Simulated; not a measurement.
# Lattice dynamics of SrHfO3 (Pm-3m), part 2 of 2

Aim: the phonons of SrHfO3 (Pm-3m) at a cell relaxed beforehand at this level. After the zone centre comes a 4×4×4 q mesh on a 8×8×8 k mesh.

DFT PBEsol, scalar-relativistic, plane waves, PAW; PAW set soft_1.

So far. Step 2 (Modes at Γ): Before it was imposed, the acoustic sum rule was missed by 1.5e-4 eV/Å² and the charge sum rule by 5.1e-5 e. Small misses are needed for a sound result but don't prove that mesh and cutoff are converged. The lowest optical mode is imaginary, 58.7i cm⁻¹, so the energy falls along it.

## (3) The dispersion

Stability and thermal properties need the whole zone. Linear response on a 4×4×4 q mesh gives force constants as far as a supercell of that size would, and the tensors from the zone-centre run are typed in so that the long-range dipole term is interpolated apart.

input.yaml reads:

```yaml
crystal:
  lattice:
    - [4.1062438811, 0.0, 0.0]
    - [0.0, 4.1062438811, 0.0]
    - [0.0, 0.0, 4.1062438811]
  atoms:
    - { symbol: Sr, position: [0.5, 0.5, 0.5] }
    - { symbol: Hf, position: [0.0, 0.0, 0.0] }
    - { symbol: O, position: [0.5, 0.0, 0.0] }
    - { symbol: O, position: [0.0, 0.5, 0.0] }
    - { symbol: O, position: [0.0, 0.0, 0.5] }
kpoints:
  mp_grid: { grid: [8, 8, 8] }
hamiltonian:
  xc: pbesol
  pseudopotentials: { kind: paw, paw: { folder: soft_1 }, xc_functional: pbe }
scf:
  occupations: { method: fixed }
output:
  eigenvalues: true
phonons:
  method: dfpt
  qmesh: [4, 4, 4]
  temperatures: { t_max: 1000, t_step: 50 }
  qpath:
    path:
      - [[0.0, 0.0, 0.0], [0.0, 0.5, 0.0], [0.5, 0.5, 0.0], [0.0, 0.0, 0.0], [0.5, 0.5, 0.5], [0.0, 0.5, 0.0]]
      - [[0.5, 0.5, 0.5], [0.5, 0.5, 0.0]]
    npoints: 10
  non_analytic_term:
    high_frequency_dielectric_tensor: [[4.4716, 0.0, 0.0], [0.0, 4.4716, 0.0], [0.0, 0.0, 4.4716]]
    born_effective_charges:
      - { species: Sr, tensor: [[2.5895, 0.0, 0.0], [0.0, 2.5895, 0.0], [0.0, 0.0, 2.5895]] }
      - { species: Hf, tensor: [[5.7673, 0.0, 0.0], [0.0, 5.7673, 0.0], [0.0, 0.0, 5.7673]] }
      - { species: O, tensor: [[-4.6434, 0.0, 0.0], [0.0, -1.8567, 0.0], [0.0, 0.0, -1.8567]] }
      - { species: O, tensor: [[-1.8567, 0.0, 0.0], [0.0, -4.6434, 0.0], [0.0, 0.0, -1.8567]] }
      - { species: O, tensor: [[-1.8567, 0.0, 0.0], [0.0, -1.8567, 0.0], [0.0, 0.0, -4.6434]] }
    source: "zone-centre run at this cell"
```

On the command line:

```console
$ dft run input.yaml --threads 4 --pin off --max-ram 10240MiB --backend cpu --events-out ev --progress --plain --runs-dir out
```

Numbers of over 12 decimals in the logs are rounded to 6 here.

Log:

```text
[...]
Crystal: 5 atoms, lattice volume = 69.236 Å³
Basis set: ecut = 420 eV, 1357 PW (Γ), exchange–correlation on 60×60×60 points (8 copies of the dense FFT grid, shifted against one another)
Bands: 33, of which v1, the nominal top of the filled ones, is band 27 counted from 1 (26 counted from 0)
Symmetry: 48 space group operations
k-points: 35 of 512
[...]
SCF iter   1: F=—  HF=-20784.020179 eV  |F-HF|=—  |Δ(HF+E_count)|=         —  Δρ=9.19e-2  dr2=4.77e0  ethr=3.10e-3  ⟨swp⟩=5.1  Hψ=4339  notcnv=0  defer=110
[...]
SCF iter  13: F=-20782.780495 eV  HF=-20782.780495 eV  |F-HF|=7.28e-12  |Δ(HF+E_count)|=  7.28e-12  Δρ=1.79e-8  dr2=1.23e-13  ethr=1.00e-12  ⟨swp⟩=6.0  Hψ=5133  notcnv=0
SCF 1 converged in 13 iterations: F = -20782.780495 eV  dr2 = 1.23e-13
[...]
NSCF: frozen V_eff on 35 k-points
[...]
DFPT response loops at q = (0, 0, 0) (fractional): preconditioner auto → none (the input reference at scf.mixing.eps_inf says where Resta's filter doesn't serve); β = 0.50; Broyden in place of MSR1
[...]
SCF converged after 13 iterations
Free energy (F): -20782.780495 eV
[...]
Internal energy: -20782.780495 eV  (E = F + TS)
E sigma→0 (E₀):  -20782.780495 eV
Fermi energy:    10.345416 eV
[...]
--- Band table (eV; the first three rows and the last of 35) ---
  k-point 0: bands = [... 23 lower, 9.3645, 10.1693, 10.1693, 10.1693, 14.0693, 14.0693, 14.0693, 14.9104, ... 2 higher]
  k-point 1: bands = [... 23 lower, 9.2511, 9.6540, 10.1144, 10.1144, 14.1375, 14.4587, 14.4587, 15.2575, ... 2 higher]
  k-point 2: bands = [... 23 lower, 8.8342, 9.0011, 10.0330, 10.0330, 14.3202, 15.3863, 15.3863, 15.9450, ... 2 higher]
  k-point 34: bands = [... 23 lower, 6.8131, 10.3454, 10.3454, 10.3454, 16.5501, 16.5501, 16.5501, 18.6052, ... 2 higher]
--- Phonons (Γ-DFPT): 4 representative perturbations + reference (Σ response iterations 12) ---
  ASR residual: 2.061e-5 → 0.000e0 eV/Å²; symmetrization residual: 3.334e-6 eV/Å²
  ASR residual per site (eV/Å²): 8.54e-6 1.97e-5 2.06e-5 2.06e-5 2.06e-5
[...]
--- Phonons (arbitrary-q DFPT): 10 irreducible q on the 4×4×4 mesh ---
  q = [0.0000, 0.0000, 0.0000] (star 1, of the zone-centre solve; hermiticity 3.67e-7, symmetrization 4.55e-12): -58.73 -58.73 -58.73 -0.00 0.00 0.00 120.14 120.14 120.14 179.47 179.47 179.47 587.72 587.72 587.72
  q = [0.0000, 0.0000, 0.2500] (star 6, 9 solved perturbations in 1560 linear systems a pass and spin channel, the states on 200 of 512 k-point pairs; hermiticity 1.58e-7, symmetrization 5.62e-13): -14.18 -14.18 51.58 51.58 114.11 144.65 149.15 153.06 153.06 201.87 201.87 360.90 583.86 583.86 777.68
[...]
q = [0.0000, 0.2500, -0.5000] (star 12, 15 solved perturbations on 200 of 512 k-point pairs; hermiticity 9.08e-8, symmetrization 2.97e-14): -85.79 43.06 55.94 61.66 96.89 134.42 171.41 200.84 241.10 259.01 286.45 379.30 575.91 631.10 818.40
[...]
sum rule: each row above includes the acoustic sum rule's correction from the zone centre's row sums; it moved no ω² by more than (0.59 cm⁻¹)²
  mesh force constants: q→R imaginary residual 1.28e-18; ASR residual 2.061e-5 → 0.000e0 eV/Å²; symmetrization residual 3.908e-14 eV/Å²
  interpolated dispersion: 63 rows × 15 modes
  density of states and harmonic sums: on the 16×16×16 q-mesh, interpolated from the force constants of a 4×4×4 supercell (with the dipole–dipole term of supplied tensors)
  largest difference from the sums on the solved wave vectors: F 1.00e-1 eV, S 1.35e-4 and C_V 3.45e-5 eV/K
  zero-point energy: 0.239812 eV/cell   skipped modes (ω ≤ 0): 292, of them read as no rigid motion or as one in doubt: 289 (1.660e0 modes/cell left out, lowest -175.84 cm⁻¹)   left out of the sums: 1.11e-1 of the cell's modes: C_V's classical limit lies that fraction below 3 k_B per atom; for a crystal, a wire or a layer, F and S can be off by more, and a phonons.interpolated_qmesh denser along its periods is the remedy for the sampling
```

It took 17 min on 4 threads of Arm Neoverse V1, shared host; peak memory 2.8 GiB; 67 min of CPU time.

This step gave:

```yaml
sum_rule_residual_before_enforcement: 2.06e-5 eV/Å²
lowest_frequency_on_the_path: -175.8 cm⁻¹
highest_frequency_on_the_path_or_at_a_solved_wavevector: 866.1 cm⁻¹
lowest_mode_on_the_q_mesh_acoustic_modes_at_gamma_apart: -175.8 cm⁻¹
```

Frequencies (cm⁻¹) solved at each irreducible wavevector; negative means imaginary. Frequencies by wavevector, by row:

```tsv
q in reciprocal lattice units	star	mode 1	mode 2	mode 3	mode 4	mode 13	mode 14	mode 15
0 0 0	1	-58.7	-58.7	-58.7	0	587.7	587.7	587.7
0 0 0.25	6	-14.2	-14.2	51.6	51.6	583.9	583.9	777.7
0 0 -0.5	3	46.2	46.2	64.8	64.8	579.7	579.7	798.3
0 0.25 0.25	12	-61	39	39	84.8	580.1	624.4	798.8
0 0.25 -0.5	12	-85.8	43.1	55.9	61.7	575.9	631.1	818.4
0 -0.5 -0.5	3	-163.6	-19.4	-19.4	64	571.8	649.8	838.5
0.25 0.25 0.25	8	-70.5	-39.1	-39.1	66.4	620.2	620.2	817.4
0.25 0.25 -0.5	12	-108.3	-67.7	-17.6	58	616.1	632.7	835.2
0.25 -0.5 -0.5	6	-169.8	-93.2	-93.2	67.4	618.6	645.2	852
-0.5 -0.5 -0.5	1	-175.8	-175.8	-175.8	68.3	640.5	640.5	866.1
```

Interpolated from a 4×4×4 q mesh, with the LO-TO term (at Γ the limit along the path; where Γ stands inside the path, tables give the limit on arrival). Phonon branches along the path, in cm⁻¹:

```tsv
point	branch 1	branch 2	branch 3	branch 4	branch 12	branch 13	branch 14	branch 15
Γ	-59	-59	0	0	348	588	588	752
halfway	-14	-14	52	52	361	584	584	778
X	46	46	65	65	372	580	580	798
halfway	-86	43	56	62	379	576	631	818
M	-164	-19	-19	64	387	572	650	838
halfway	-61	39	39	85	370	580	624	799
Γ	-59	-59	0	0	348	588	588	752
halfway	-70	-39	-39	66	371	620	620	817
R	-176	-176	-176	68	366	640	640	866
halfway	-108	-68	-18	58	375	616	633	835
X	46	46	65	65	372	580	580	798
jump to R	-176	-176	-176	68	366	640	640	866
halfway	-170	-93	-93	67	376	619	645	852
M	-164	-19	-19	64	387	572	650	838
```

Tetrahedra on a 16×16×16 mesh, mean over bins of 10 cm-1. Interpolated from a 4×4×4 q mesh. Phonon density of states against wavenumber; read off at these points:

wavenumber (cm⁻¹), phonon density of states (1/cm⁻¹/cell) and a bar:
```
     -175     0.0011 
     -145     0.0085 ###
     -115     0.0076 ###
      -95     0.0079 ###
      -65     0.0074 ###
      -35     0.0163 ######
       -5     0.0106 ####
       25     0.0154 ######
       45     0.0307 ###########
       65     0.0836 ##############################
       75     0.0468 #################
      105     0.0363 #############
      135     0.0225 ########
      165     0.0337 ############
      195     0.0247 #########
      215     0.0301 ###########
      235     0.0601 ######################
      245     0.0158 ######
      275     0.0149 #####
      305     0.0183 #######
      335     0.0105 ####
      355     0.0106 ####
      375     0.0644 #######################
      385     0.0117 ####
      415     0.0000 
      445     0.0000 
      475     0.0000 
      495     0.0000 
      525     0.0000 
      555     0.0000 
      585     0.0420 ###############
      615     0.0212 ########
      645     0.0222 ########
      665     0.0000 
      695     0.0000 
      725     0.0000 
      755     0.0012 
      785     0.0059 ##
      805     0.0140 #####
      835     0.0164 ######
      865     0.0015 #
```

The partial phonon density of states has structure finer than the step of the table below, so its rows give means over 50 cm⁻¹, whole bins alone (the curve runs from -183 to 901 cm⁻¹). Peaks (cm⁻¹: height): Hf 75.8: 0.0137, 109.9: 0.0157, 150.8: 0.0170, 232.7: 0.0199, 375.9: 0.00337; O -67.4: 0.0110, 157.6: 0.0158, 232.7: 0.0236, 375.9: 0.0366, 587.3: 0.0311, 635.0: 0.0265, 832.8: 0.0145; Sr -26.5: 0.0104, 62.2: 0.0433.

Phonopy on the run's constants, 13x13x13 mesh, Gaussian sigma 7.7 cm-1. Interpolated from a 4×4×4 q mesh. Partial phonon density of states against wavenumber; means over each step; values in 1/cm⁻¹/cell:

```tsv
wavenumber (cm⁻¹)	Hf	O	Sr
-150	4.4e-5	0.00725	3.4e-5
-100	1.2e-4	0.00669	3.8e-4
-50	1.9e-4	0.00646	0.00575
0	2.9e-4	0.00210	0.00808
50	0.00563	0.00717	0.0291
100	0.0130	0.0122	0.00999
150	0.0143	0.0132	0.00130
200	0.0131	0.0132	0.00174
250	0.00845	0.0152	0.00165
300	0.00226	0.0127	0.00132
350	0.00126	0.0162	4.8e-4
400	6.6e-4	0.00807	1.1e-4
450	0	0	0
500	0	0	0
550	4.8e-5	0.00236	1.4e-7
600	3.7e-4	0.0246	5.3e-6
650	4.5e-5	0.0126	0
700	0	8.1e-7	0
750	5.7e-5	0.00131	1.2e-5
800	1.6e-4	0.0103	4.0e-5
850	5.9e-5	0.00796	5.9e-6
```

Symmetry leaves 10 wavevectors to solve. The lowest mode among them, the acoustic zeros apart, lies at q = (-0.5, -0.5, -0.5) and is imaginary, 175.8i cm⁻¹, so the energy falls along it.

## (4) Another isotope, element Hf, natural mass 178.486 amu

An isotope changes the mass and not the force constants, so no new electronic calculation is needed; the shifts show which modes move this element.

The same force constants with the mass of Hf changed from 178.486 to 173.940 u (phonopy, no LO-TO term). Both lists are sorted by frequency; levels can cross, so a row need not hold one and the same mode. Modes under 3 cm⁻¹ are left out. Isotope shifts, by row, the first 40 of 57 rows:

```tsv
q	rank	natural mass (cm⁻¹)	changed mass (cm⁻¹)
0 0 0	1	-58.73	-58.76
0 0 0	2	-58.73	-58.76
0 0 0	3	-58.73	-58.76
0 0 0	7	120.1	120.1
0 0 0	8	120.1	120.1
0 0 0	9	120.1	120.1
0 0 0	10	179.5	180.3
0 0 0	11	179.5	180.3
0 0 0	12	179.5	180.3
0 0 0	13	587.7	587.9
0 0 0	14	587.7	587.9
0 0 0	15	587.7	587.9
0 0 0.25	1	-14.18	-14.18
0 0 0.25	2	-14.18	-14.18
0 0 0.25	3	51.58	51.99
0 0 0.25	4	51.58	51.99
0 0 0.25	5	114.1	114.4
0 0 0.25	6	144.7	145.8
0 0 0.25	7	149.2	149.2
0 0 0.25	8	153.1	153.5
0 0 0.25	9	153.1	153.5
0 0 0.25	10	201.9	202.2
0 0 0.25	11	201.9	202.2
0 0 0.25	12	360.9	361.6
0 0 0.25	13	583.9	584
0 0 0.25	14	583.9	584
0 0 0.25	15	777.7	778
0 0 -0.5	1	46.19	46.19
0 0 -0.5	2	46.19	46.19
0 0 -0.5	3	64.77	65.29
0 0 -0.5	4	64.77	65.29
0 0 -0.5	5	144.5	144.5
0 0 -0.5	6	156.9	157.6
0 0 -0.5	7	156.9	157.6
0 0 -0.5	8	170.9	170.9
0 0 -0.5	9	176.9	178.6
0 0 -0.5	10	240.5	240.5
0 0 -0.5	11	240.5	240.5
0 0 -0.5	12	372.1	373.3
0 0 -0.5	13	579.7	579.8
```

A mode of this element alone would shift by +1.30 %. The highest zone-centre frequency without the field goes from 587.7 to 587.9 cm⁻¹ (+0.0 %).

## (5) Isotope substitution, element O, natural mass 15.999 amu

The same for O, from 16.00 to 18.00 u.

A mode of this element alone would shift by -5.72 %. The highest zone-centre frequency without the field goes from 587.7 to 554.8 cm⁻¹ (-5.6 %).

## (6) Another isotope, element Sr, natural mass 87.62 amu

The same for Sr, from 87.62 to 85.91 u.

A mode of this element alone would shift by +0.99 %. The highest zone-centre frequency without the field goes from 587.7 to 587.7 cm⁻¹ (+0.0 %).

## (7) Results

```yaml
space_group_within_0p01_a: Pm-3m
volume_per_atom: 13.8 Å³
gap_on_the_k_mesh: 3.72 eV
highest_optical_mode_at_the_zone_centre_no_lo_to_term: 588 cm⁻¹
top_of_the_zone_centre_spectrum_with_the_field: 752 cm⁻¹
lowest_optical_zone_centre_mode: -58.7 cm⁻¹
mean_high_frequency_dielectric_constant: 4.47
largest_born_charge_third_of_the_trace: 5.77 e
lowest_mode_on_the_q_mesh_acoustic_modes_at_gamma_apart: -176 cm⁻¹
highest_frequency_on_the_path_or_at_a_solved_wavevector: 866 cm⁻¹
imaginary_modes_on_the_4x4x4_q_mesh: yes
```

**Reading.** Modes are clearly imaginary (beyond 10i cm⁻¹) at 9 of the 10 irreducible wavevectors, most at q = (-0.5, -0.5, -0.5) (175.8i cm⁻¹), so this structure is not a minimum of the energy. Without the field, the optical modes at Γ span -59 to 588 cm⁻¹ (negative means imaginary). The highest mode in this list at Γ, 587.7 cm⁻¹, is mostly motion of O (98 % of the kinetic energy). With the macroscopic field of the longitudinal modes the top of the zone-centre spectrum lies at 752 cm⁻¹, against 588 cm⁻¹ without it. Among the real modes, the strongest infrared line is at 588 cm⁻¹. Spin-orbit coupling is left out, which can matter for the heavy elements here. The PAW files were made for PBE and serve the other functionals too. These are harmonic frequencies at zero temperature: anharmonic shifts, linewidths and thermal expansion are left out.

[Logs are printed without paths, hosts, clocks, repeated set-up lines and the standing remarks that a program may print on its own settings, such as how far it seeks lower states.]

[Hosts, paths, dates, database ids (printed as entryN), source tags and the programs' standing remarks are cut or masked in the printed files.]
